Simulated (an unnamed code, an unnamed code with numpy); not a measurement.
Computed results, one entry a study.

```
! title: Band extrema and thermoelectric coefficients of MgO
! method: DFT PBEsol, scalar-relativistic, plane waves, PAW
! program: the unnamed code and the unnamed code with numpy post-processing
! settings of one run: cutoff 420 eV, 9×9×8 k-mesh, fixed occupations, PAW set soft 2
! cost: 5 runs, 9.7 s in all on 1 × NVIDIA GB200 with 16 threads of Arm Neoverse V2, shared host (the runs of this entry)
! notes: Semilocal functionals usually give gaps that are too small, and light masses that are too light along with them.
! gap: 3.142 eV, indirect
! valence-band maximum: k = (0.33, 0.33, 0)
! conduction-band minimum: k = (0, 0, 0)
! electron masses (mₑ): 0.289, 0.309, 0.309
! hole masses (mₑ): 0.461, 12, 12
! hole valleys: 2
! Seebeck coefficient at 300 K, p-type 1e19 cm⁻³ (x, y, z): 572, 572, 559 µV/K
CELL_PARAMETERS angstrom
2.90894 0.00000 0.00000
-1.45447 2.51921 0.00000
0.00000 0.00000 2.65721
ATOMIC_POSITIONS crystal
Mg 0.00000 0.00000 0.00000
O 0.33333 0.66667 0.50000
```

[Launcher and loader lines and one remark on files are left out of these logs.]

[Logs are printed without paths, hosts, clocks, repeated set-up lines and the standing remarks that a program may print on its own settings, such as how far it seeks lower states.]

[Hosts, paths, dates, database ids (printed as entryN), source tags and the programs' standing remarks are cut or masked in the printed files.]
